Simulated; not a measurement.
# Bands by layer and vacuum level of the (110) face of TiO2 (24-atom slab), part 3 of 5

Aim: the bands that angle-resolved photoemission would see on the (110) face of TiO2 (24-atom slab), and the vacuum level.

From the literature, measured:
- Work function, sputtered TiO2(110) surface, earlier experiment: 5.3 eV (sputtered (reduced) TiO2(110) surface; Literature value for a sputtered, reduced (defective, carrier-doped) surface, not the ideal stoichiometric one). Quoted in “Electrostatic potential measurement at the Pt/TiO2 interface using electron holography”, 2021, arxiv:2104.14774.
- Band energy, valence band maximum relative to vacuum, (110) face: -7.2 eV (ultraviolet photoelectron spectroscopy; single-crystal substrate, roughness 0.3 nm; UPS onset on a substrate crystal; surface termination and cleanliness not specified in passage). “Effect of Single-Crystal TiO2/Perovskite Band Alignment on the Kinetics of Electron Extraction”, 2024, pmc:10895670.

DFT, PBE, plane-wave PAW, scalar-relativistic; PAW set soft_1.

So far, gap on the k-mesh (eV): step 3 (relaxation) 1.70.

### Step 4. Bands by layer

The main run: bands along the zone's path, each state's share in the top and middle regions, the DOS and the planar potential.

input.yaml

```yaml
crystal:
  lattice:
    - [2.9574, 0.0, 0.0]
    - [0.0, 6.4943515211, 0.0]
    - [0.0, 0.0, 28.2748439231]
  atoms:
    - { symbol: O, position: [1.0, 0.5, 0.7164667009] }
    - { symbol: Ti, position: [0.5, 0.5, 0.6782372302], spin: -0.6 }
    - { symbol: Ti, position: [1.0, 0.0, 0.6693645718], spin: 0.6 }
    - { symbol: O, position: [0.5, 0.8137769085, 0.6803885846] }
    - { symbol: O, position: [0.5, 0.1862230915, 0.6803885846] }
    - { symbol: O, position: [1.0, 0.5, 0.6257174102] }
    - { symbol: O, position: [1.0, 0.0, 0.6043453212] }
    - { symbol: Ti, position: [0.5, 0.0, 0.557421639], spin: -0.6 }
    - { symbol: Ti, position: [1.0, 0.5, 0.557421639], spin: 0.6 }
    - { symbol: O, position: [0.5, 0.30496, 0.557421639] }
    - { symbol: O, position: [0.5, 0.69504, 0.557421639] }
    - { symbol: O, position: [1.0, 0.0, 0.512623573] }
    - { symbol: O, position: [1.0, 0.5, 0.487376427] }
    - { symbol: Ti, position: [0.5, 0.5, 0.442578361], spin: -0.6 }
    - { symbol: Ti, position: [1.0, 0.0, 0.442578361], spin: 0.6 }
    - { symbol: O, position: [0.5, 0.80496, 0.442578361] }
    - { symbol: O, position: [0.5, 0.19504, 0.442578361] }
    - { symbol: O, position: [1.0, 0.5, 0.3956546788] }
    - { symbol: O, position: [1.0, 0.0, 0.3742825898] }
    - { symbol: Ti, position: [0.5, 0.0, 0.3217627698], spin: -0.6 }
    - { symbol: Ti, position: [1.0, 0.5, 0.3306354282], spin: 0.6 }
    - { symbol: O, position: [0.5, 0.3137769085, 0.3196114154] }
    - { symbol: O, position: [0.5, 0.6862230915, 0.3196114154] }
    - { symbol: O, position: [1.0, 0.0, 0.2835332991] }
magnetization:
  spin_polarized: true
kpoints:
  mp_grid: { grid: [10, 4, 1] }
scf:
  occupations: { method: fermi_dirac, width: 0.02 }
  n_extra_bands: 18
hamiltonian:
  xc: pbe
  pseudopotentials: { kind: paw, paw: { folder: soft_1 } }
output:
  forces: true
  write_potential: true
  volumetric_format: []
  dos:
    projected:
      site_lists:
        layer_1: [0]
        layer_2: [1, 4, 2, 3]
        layer_3: [5]
        middle: [7, 8, 9, 10, 11, 12, 13, 14, 15, 16]
        other_layers: [6, 17, 18, 19, 20, 21, 22, 23]
    de: 0.05
    e_range: [-30, 12]
    method: { smearing: { sigma: 0.12, scheme: gaussian } }
  eigenstates:
    kpoints:
      - [0.5, 0.0, 0.0]
      - [0.45833333, 0.0, 0.0]
      - [0.41666667, 0.0, 0.0]
      - [0.375, 0.0, 0.0]
      - [0.33333333, 0.0, 0.0]
      - [0.29166667, 0.0, 0.0]
      # [... 28 more points ...]
      - [0.5, 0.16666667, 0.0]
      - [0.5, 0.08333333, 0.0]
    e_range: [-8.0, 6.0]
    unfold:
      supercell_matrix: [[1, 0, 0], [0, 1, 0], [0, 0, 1]]
      layers:
        axis: 3
        edges: [0.142065, 0.384968, 0.398563, 0.601437, 0.61503, 0.857933]
```

The run is started by

```console
$ dft run input.yaml --threads 4 --pin off --max-ram 14336MiB --backend cpu --events-out ev --progress --plain --runs-dir out
```

Numbers of over 12 decimals in the logs are rounded to 6 here.

Output:

```text
[...]
Crystal: 24 atoms, lattice volume = 543.058 Å³
Basis set: ecut = 420 eV, 10531 PW (Γ), exchange–correlation on 40×90×384 points (8 copies of the dense FFT grid, shifted against one another)
Bands: 114, of which v1, the nominal top of the filled ones, is band 96 counted from 1 (95 counted from 0)
Symmetry: 8 space group operations
[...]
k-points: 18 of 40
[...]
Starting moments: Σ|m| = 4.8 μB on 8 of 24 sites
[...]
SCF iter   1: F=—  HF=-29149.643053 eV  |F-HF|=—  |Δ(HF+E_count)|=         —  Δρ=8.37e-2 (↑8.37e-2 ↓8.37e-2)  dr2=1.52e2  dr2_m=1.24e0  M=0.000 μB ∫|m|=0.486 μB  β_m=0.30  ethr=3.10e-3  ⟨swp⟩=5.4  Hψ=15060  notcnv=0  defer=13
[...]
SCF iter  17: F=-29107.672747 eV  HF=-29107.672747 eV  |F-HF|=7.28e-10  |Δ(HF+E_count)|=   1.37e-9  Δρ=2.94e-7 (↑2.94e-7 ↓2.11e-7)  dr2=8.63e-10  dr2_m=1.15e-10  M=0.000 μB ∫|m|=0.000 μB  ethr=3.67e-12  ⟨swp⟩=16.9  Hψ=31092  notcnv=0
SCF 1 converged in 17 iterations: F = -29107.672747 eV  dr2 = 8.63e-10
[...]
SCF converged after 17 iterations
Magnetization: 0.0000 μB (96.0000 up, 96.0000 down)
Absolute magnetization: 0.0000 μB (∫|ρ↑−ρ↓|, with the PAW one-centre terms)
[...]
Per-site moments (μB) at R_I (Å): [(2.452132556126088e-6, 0.755559), (-1.7523706364764801e-6, 0.755559), (-1.2871926816168622e-7, 0.758344), (2.3620734075143504e-7, 0.798415), (2.3620734073500027e-7, 0.798415), (1.2207559386158796e-6, 0.796559), (7.887481599362905e-8, 0.758344), (-2.9732584703478335e-7, 0.803155), (-2.378602672600318e-7, 0.796559), (6.06004830132577e-8, 0.803155), (6.060048295837606e-8, 0.803155), (2 [...]
Free energy (F): -29107.672747 eV
[...]
Internal energy: -29107.672747 eV  (E = F + TS)
E sigma→0 (E₀):  -29107.672747 eV
Fermi energy:    1.061501 eV
[...]
--- Forces (eV/Å), atoms counted from 1 ---
  atom   1  O     -0.00000000     0.00000000     0.01609234
  atom   2  Ti     0.00000000    -0.00000000    -0.00611714
  atom   3  Ti     0.00000000    -0.00000000    -0.02551764
  atom   4  O      0.00000000     0.00059567    -0.00587563
  atom   5  O     -0.00000000    -0.00059567    -0.00587563
  atom   6  O      0.00000000    -0.00000000    -0.00280979
  atom   7  O     -0.00000000     0.00000000     0.02784470
  atom   8  Ti     0.00000000    -0.00000000    -1.12264158
  atom   9  Ti    -0.00000000     0.00000000     2.10954739
  atom  10  O      0.00000000    -0.92630061    -0.22076744
  atom  11  O      0.00000000     0.92630061    -0.22076744
  atom  12  O     -0.00000000    -0.00000000     1.31973179
  atom  13  O      0.00000000     0.00000000    -1.31973179
  atom  14  Ti    -0.00000000     0.00000000     1.12264158
  atom  15  Ti     0.00000000    -0.00000000    -2.10954739
  atom  16  O     -0.00000000    -0.92630061     0.22076744
  atom  17  O     -0.00000000     0.92630061     0.22076744
  atom  18  O      0.00000000     0.00000000    -0.02784470
  atom  19  O     -0.00000000     0.00000000     0.00280979
  atom  20  Ti    -0.00000000     0.00000000     0.00611714
  atom  21  Ti    -0.00000000     0.00000000     0.02551764
  atom  22  O      0.00000000     0.00059567     0.00587563
  atom  23  O     -0.00000000    -0.00059567     0.00587563
  atom  24  O      0.00000000    -0.00000000    -0.01609234
  max |Σ_I F_I| component: 1.32e-16 eV/Å
--- Band table (eV; the first three rows and the last of 36) ---
  k-point 0 ↑: bands = [... 92 lower, -0.0723, 0.1340, 0.1511, 0.2185, 1.9138, 1.9361, 2.2721, 2.3475, ... 14 higher]
  k-point 1 ↑: bands = [... 92 lower, -0.1413, -0.1390, -0.1360, 0.0901, 1.9588, 1.9670, 2.6048, 2.6530, ... 14 higher]
  k-point 2 ↑: bands = [... 92 lower, -0.1632, -0.1632, -0.1531, -0.1531, 1.9746, 1.9746, 2.8681, 2.8681, ... 14 higher]
  k-point 17 ↓: bands = [... 92 lower, -0.5451, -0.5451, -0.4158, -0.4158, 2.0670, 2.0670, 2.2900, 2.2900, ... 14 higher]
```

The job ended after 8.2 min (4 threads of Intel Xeon at 2.50GHz (Skylake/Cascade Lake), shared host; peak memory 3.2 GiB; 31 min of CPU time).

Numbers from this step:

```yaml
free_energy: -29107.6727 eV
fermi_energy: 1.062 eV
zero_of_energy: valence-band maximum
share_of_occupied_states_in_no_projected_shell: 0.0043 of the occupied states in the window
```

A(k,E), total, spin up over k along the path and E. Zero: valence-band maximum.

Values in eV⁻¹, 12 rows by 16 columns, each cell a mean:
```
10.6 10.4  9.5  8.0  6.9  7.1  8.4 10.8 10.8  9.4  7.4  7.0  8.1  8.6  9.1 10.3
 3.2  3.7  5.3  6.9  8.1  8.0  6.3  3.7  3.7  4.8  5.6  5.6  5.1  4.8  4.4  3.4
 0.6  0.6  0.7  0.8  1.1  1.4  1.2  1.0  0.9  0.8  0.7  0.7  0.8  0.8  0.7  0.6
 0.8  0.8  0.9  1.4  2.3  3.0  2.0  1.3  1.2  1.1  1.0  0.9  0.8  0.8  0.8  0.8
 7.0  6.2  6.0  6.6  7.2  7.4  7.6  7.8  7.7  7.3  7.6  6.6  6.1  6.3  6.7  7.1
 8.3 10.0 10.2  9.0  8.4  7.9  8.7  8.4  7.5  6.8  6.2  7.6  8.3  8.4  8.4  8.0
10.2  9.6 10.7 12.7 11.5 10.4  9.5  8.7  9.3 10.9 11.4 11.2 11.5 11.6 10.7 10.5
 7.1  7.5  7.6  6.4  7.2  7.5  8.5 10.0 10.5 10.1  8.7  8.7  9.5  9.4  9.2  7.4
12.3 10.6  8.1  7.3  8.0  9.3  9.6 10.3 10.3  9.7 11.9 10.5  8.5  8.4  9.6 12.0
 7.4  9.0 10.2  8.2  4.6  3.3  4.0  5.3  5.7  6.7  7.0  8.5  8.4  7.6  7.6  7.2
 1.6  1.1  1.2  3.1  5.3  5.7  4.8  2.9  2.6  2.2  1.2  0.9  1.7  2.2  1.9  1.7
 0.3  0.3  0.3  0.4  0.5  0.6  0.5  0.4  0.4  0.3  0.3  0.3  0.3  0.3  0.3  0.3
```
Columns: k along the path (Å⁻¹) from 0 to 3.09; rows upwards: E (eV) from -6.86 to 3.22.

A(k,E), total, spin dn over k along the path and E. Zero: valence-band maximum.

Ten even steps from '_' (0.2 eV⁻¹) to '@' (15.4 eV⁻¹), each cell a mean:
```
####******##**++++++==++++========++++********++========++++++++++****####
++++****++++++++============++##%%%%####**++++====================++++++++
::::::::--==++++++**********++--::......::----==========--------------::::
______________....::::::::::::::::::..........______........::......______
__________________________________________________________________________
__________________________________________________________________________
____________________..........____________________________________________
............::::--==++++++++++==------------::::::..........__............
**++++============----======--==++++++++++==++****++++====++++++++++******
==++++++++++++++++++==========----------++++==--====++******++++++++======
++++**######****++++++++++++****##****++------------==========++++++++++++
********####%%%%@@%%##************++++****++==++++******################**
******++==++**##**######****++++++======**@@@@@@%%%%%%####%%%%##**********
==++====++++++======++++++++******####%%##******++++++++**++++****++======
----==++++==----==----------==++++++**++++++**++++++++++++++++++++++++==--
%%%%##**++==========++**##################****######**++++++++++++****%%%%
############++++++++==--------------======++**######****++++++++****######
====++****####++--::::........::::--========----==++****++==--============
::::........::--++====------====--::......::::::....__..::--------::::::::
________________....::------::::............______________________________
__________________________________________________________________________
__________________________________________________________________________
```
Columns: k along the path (Å⁻¹) from 0 to 3.09; rows upwards: E (eV) from -6.86 to 3.22.

A(k,E), top over k along the path and E. Zero: valence-band maximum.

Ten even steps from '_' (0.1 eV⁻¹) to '@' (8.4 eV⁻¹), each cell a mean:
```
%%%%**++============++++++====--------==++++==========++++++++++++**##%%%%
::::--====----::::::--------==********++==----::::::------==========--::::
........::------------------::......__....::::::------::::::::::..........
________________......____________________________________________________
__________________________________________________________________________
__________________________________________________________________________
____________________....::....____________________________________________
........::::::----++******####++======--------::::::::....................
%%%%##**++++==++**==--------==++**************##%%##******##%%%%%%%%%%%%%%
++**********##**====--::::::::::::--======++++====++**####************++++
====++**####**++++==++++++++++++**++++==--::--------------================
++++++**####%%%%%%%%##**********++++==++**======++++++++****************++
******======++********####**++++++++++++**@@@@%%%%%%####******++++++******
------====--========++++++**####**######**++++**====++++++****####++====--
::::::----==------------------====++++++++++====++++++++********++++==--::
@@@@%%##++========++++********************++++**##%%**++==::::::==++**##@@
++++++++****====----::::............::::::--==++++========------==++++++++
..::::::----====::..............::----------::....::::::----------::::....
....________....----------------::..............________..................
____________________............__________________________________________
__________________________________________________________________________
__________________________________________________________________________
```
Columns: k along the path (Å⁻¹) from 0 to 3.09; rows upwards: E (eV) from -6.86 to 3.22.

A(k,E), middle over k along the path and E. Zero: valence-band maximum.

Ten even steps from '0' (0.3 eV⁻¹) to '9' (15.1 eV⁻¹), each cell a mean:
```
6667898654443444567788754434455555556
8887667765444468999877765554444445678
3333456678988874222223456665544455433
0000001112344433333322111112233321100
0000000000000000000000000000000000000
0000000000000000000000000000000000000
0000000000000000000000000000000000000
0000001112222222222222111100000000000
2222222222233322333322233222111122222
2334443345556654322233322344444432222
5566555555544456666532333334444566655
6544566786555555555664445556666666666
5555445766655444432357887766688765555
5544455333333344467776544445543454445
4446533333333345555544564454433345544
6654444323456666676776567655677766666
8888765556544444445555788976666667788
6668999643222222234444445688643345566
2221113565433344322222321111345443322
0000000012344433222221000000000000000
0000000000000000000000000000000000000
0000000000000000000000000000000000000
```
Columns: k along the path (Å⁻¹) from 0 to 3.09; rows upwards: E (eV) from -6.86 to 3.22.

Peaks of A(k,E) at the labelled points: for each region the eleven nearest the zero at most, each over 6 % of that point's highest, and the highest may be left out; weight and spread sum the levels within three half widths or 0.3 eV, so near peaks share levels. Peaks of the spectral function, the first 40 of 116 rows:

```csv
point,weight on,E (eV),A (1/eV),weight near the peak,rms spread of levels (eV)
X,total,-5.18,10.07,8,0.233
X,total,-4.68,19.6,14,0.207
X,total,-4.06,32.63,24,0.163
X,total,-2.68,24.69,18,0.25
X,total,-2.2,24.94,18,0.232
X,total,-1.38,18.82,14,0.268
X,total,-0.8,25.43,16,0.15
X,total,2.04,7.213,6,0.195
X,total,2.8,19.4,20,0.281
X,total,3.3,34.23,22,0.138
X,top,-5.2,1.339,0.793,0.23
X,top,-4.02,9.591,7,0.169
X,top,-2.66,6.233,4.727,0.24
X,top,-2.2,5.934,4.287,0.222
X,top,-1.9,4.654,3.585,0.181
X,top,-1.38,5.047,3.505,0.295
X,top,-0.8,10.12,6.36,0.144
X,top,2.04,1.231,0.945,0.22
X,top,3.24,10.14,6.528,0.128
X,middle,-5.18,5.716,5.236,0.228
X,middle,-4.7,13.29,9.678,0.203
X,middle,-4.22,15.33,12.51,0.241
X,middle,-3.6,9.681,5.719,0.187
X,middle,-2.74,11.97,7.149,0.18
X,middle,-2.2,10.59,7.354,0.237
X,middle,-1.56,8.856,8.108,0.232
X,middle,-0.8,4.391,2.633,0.162
X,middle,2.06,4.71,4.076,0.182
X,middle,2.76,13.55,10.93,0.215
Γ,total,-2.62,26.18,16,0.171
Γ,total,-2.08,24.65,18,0.216
Γ,total,-1.72,18.53,20,0.288
Γ,total,-1.34,15.36,16,0.307
Γ,total,-0.86,17.11,10,0.146
Γ,total,-0.3,18.16,14,0.232
Γ,total,-0.08,16.97,12,0.136
Γ,total,1.72,12.18,8,0.194
Γ,total,2.18,26.43,14,0.102
Γ,total,2.82,16.18,16,0.291
Γ,total,3.24,20.62,16,0.259
```

The DOS has structure finer than the step of the table below, so its rows give means over 1 eV, whole bins alone (the curve runs from -20.1 to 3.02 eV). Peaks (eV: height): total -17.0: 24.8, -4.2: 24.4, -2.2: 27.2, -1.0: 20.8; O 2p -4.2: 17.5, -2.1: 23.0, -1.0: 17.8; Ti 3d -17.0: 2.29, -4.2: 6.21, 2.3: 18.2; Ti 4s -18.0: 0.982, -17.5: 1.59, -16.1: 0.361, -5.2: 0.466; Ti 4p* -16.6: 0.485, -15.5: 0.336, -2.2: 0.430, -0.7: 0.255.

* holds the states left over by the projection beside any projected weight of its own. The DOS by E, zero at the valence-band maximum; means over each step; values in states/eV/cell:

```csv
E (eV),total,O 2p,Ti 3d,Ti 4s,Ti 4p*,O 2s
-19,0.00125,0,0,4.1e-4,6.7e-6,8.2e-4
-18,4.72,0.0169,0.266,0.738,0.0661,3.63
-17,17.4,0.0591,1.29,0.921,0.303,14.8
-16,8.04,0.0357,0.549,0.263,0.142,7.04
-15,1.83,0.00963,0.0767,0.0299,0.0481,1.66
-14,0,0,0,0,0,0
-13,0,0,0,0,0,0
-12,0,0,0,0,0,0
-11,0,0,0,0,0,0
-10,0,0,0,0,0,0
-9,0,0,0,0,0,0
-8,0,0,0,0,0,0
-7,0,0,0,0,0,0
-6,1.04,0.713,0.255,0.0516,0.00978,0.0107
-5,13.1,9.41,3.12,0.392,0.148,0.0688
-4,20.1,14.5,4.89,0.338,0.197,0.114
-3,17.6,14.0,2.89,0.270,0.244,0.194
-2,22.4,19.1,2.69,0.129,0.341,0.152
-1,16.9,14.9,1.65,0.0681,0.192,0.108
0,4.85,4.50,0.291,0.00805,0.0433,0.0141
1,0.00470,5.3e-4,0.00402,7.6e-5,4.3e-5,2.8e-5
2,11.0,1.04,9.70,0.0842,0.0886,0.0519
```

[end of part 3 of 5]

[Logs are printed without paths, hosts, clocks, repeated set-up lines and the standing remarks that a program may print on its own settings, such as how far it seeks lower states.]

[Hosts, paths, dates, database ids (printed as entryN), source tags and the programs' standing remarks are cut or masked in the printed files.]

[Maps of the electrostatic potential energy from the program leave out the sawtooth potential of an applied field or a dipole correction, so their vacuum need not be flat; work functions include it.]
